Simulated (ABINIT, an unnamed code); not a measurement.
# Ho: heat capacity C_V against temperature, fitted and tested on a withheld row

System: Ho, 2 Ho in the cell, space group P6_3/mmc. Cell as run: a = 3.584, b = 3.584, c = 5.599 Å, angles 90.0, 90.0, 120.0°, 2 atoms.

Method: DFT PBE, scalar-relativistic, plane waves, PseudoDojo norm-conserving, 4f in core pseudopotentials (ABINIT 10.8.3). Settings shared by all rows: cutoff 21 Ha, 9×9×6 k-mesh, nonlocal form Legendre, Gaussian occupations, smearing width 0.01 Ha, 3×3×2 q-mesh, DOS mesh 14×14×8. The files freeze the 4f shell of Ho into the core, so its moment is left out. The base run prints -0.53 GPa, mostly the error of a finite basis; the relaxation, with a smoothed and higher cutoff, had brought the cell to rest. These are harmonic frequencies at zero temperature: anharmonic shifts and linewidths and thermal expansion are left out. Spin-orbit coupling is left out, which can matter for the heavy elements here. The 4f electrons are frozen in the core as for a trivalent ion, so their moments and any magnetic order are left out. Electron-phonon sums were run after this but are left out, since no second program bore their λ out within 30 %; a λ that a log prints is not taken as a result. The cutoff lies under the value recommended for these files.

Harmonic thermodynamic functions per atom, summed over the density of states scaled to three modes an atom; melting is ignored.

Results; the value marked ? is withheld:

| temperature (K) | heat capacity C_V (J/mol-atom/K) |
| --- | --- |
| 0 | 0.00 |
| 50 | 16.64 |
| 100 | 22.38 |
| 200 | ? |
| 300 | 24.64 |
| 400 | 24.77 |
| 500 | 24.83 |
| 600 | 24.87 |
| 700 | 24.89 |
| 800 | 24.90 |
| 900 | 24.91 |
| 1000 | 24.92 |

Choose a law, fit it, and give the withheld heat capacity C_V (temperature = 200 K).

**Law.** At high temperature the harmonic heat capacity approaches 3R as C_V = 3R (1 − Θ²/20T² + b/T⁴), a parabola in 1/T², with Θ the second-moment Debye temperature. Only rows above 0.85 × 3R are used. In symbols, C_V = c0 + c1 w + c2 w², w = 10⁴/T², with heat capacity C_V in J/mol-atom/K.

**Fit.** Least squares on 9 rows gives c0 = 24.9451, c1 = -2.7873 and c2 = 0.22216.

| temperature (K) | w | computed | fit | computed − fit |
| --- | --- | --- | --- | --- |
| 100 | 1 | 22.38 | 22.380 | 0.000 |
| 300 | 0.11111 | 24.64 | 24.638 | 0.002 |
| 400 | 0.0625 | 24.77 | 24.772 | -0.002 |
| 500 | 0.04 | 24.83 | 24.834 | -0.004 |
| 600 | 0.027778 | 24.87 | 24.868 | 0.002 |
| 700 | 0.020408 | 24.89 | 24.888 | 0.002 |
| 800 | 0.015625 | 24.90 | 24.902 | -0.002 |
| 900 | 0.012346 | 24.91 | 24.911 | -0.001 |
| 1000 | 0.01 | 24.92 | 24.917 | 0.003 |

The intercept, 24.95, stands against 3R = 24.94 J/(mol K). From the linear term, Θ = √(−20 × 10⁴ c1 / c0) = 149 K.

**Prediction.** At temperature = 200 K, w = 0.25, so the law predicts 24.262 J/mol-atom/K. The computed value is 24.26 J/mol-atom/K, within one unit of its last digit of the prediction. The row lies between fitted rows, so this is an interpolation. The miss is of the size of the rounding of the printed values.

Measured cost of this study's runs, whether or not they are used above (ABINIT, PBE, Ho, 2 atoms, k-mesh 9×9×6, cutoff 21 Ha), on shared hosts:

| run | q-mesh | hardware | wall time |
| --- | --- | --- | --- |
| single point | – | 4 MPI ranks of Intel Xeon Platinum 8488C (Sapphire Rapids) | 22 s |
| phonons by linear response | 3×3×2 | 4 MPI ranks of Intel Xeon Platinum 8488C (Sapphire Rapids) | 26 min |
| phonon density of states | 3×3×2 | 1 thread of Intel Xeon Platinum 8488C (Sapphire Rapids) | 0.79 s |

Each time is that of one step. Some steps read the files of earlier runs, which need not all be listed here.

[Hosts, paths, dates, database ids (printed as entryN), source tags and the programs' standing remarks are cut or masked in the printed files.]
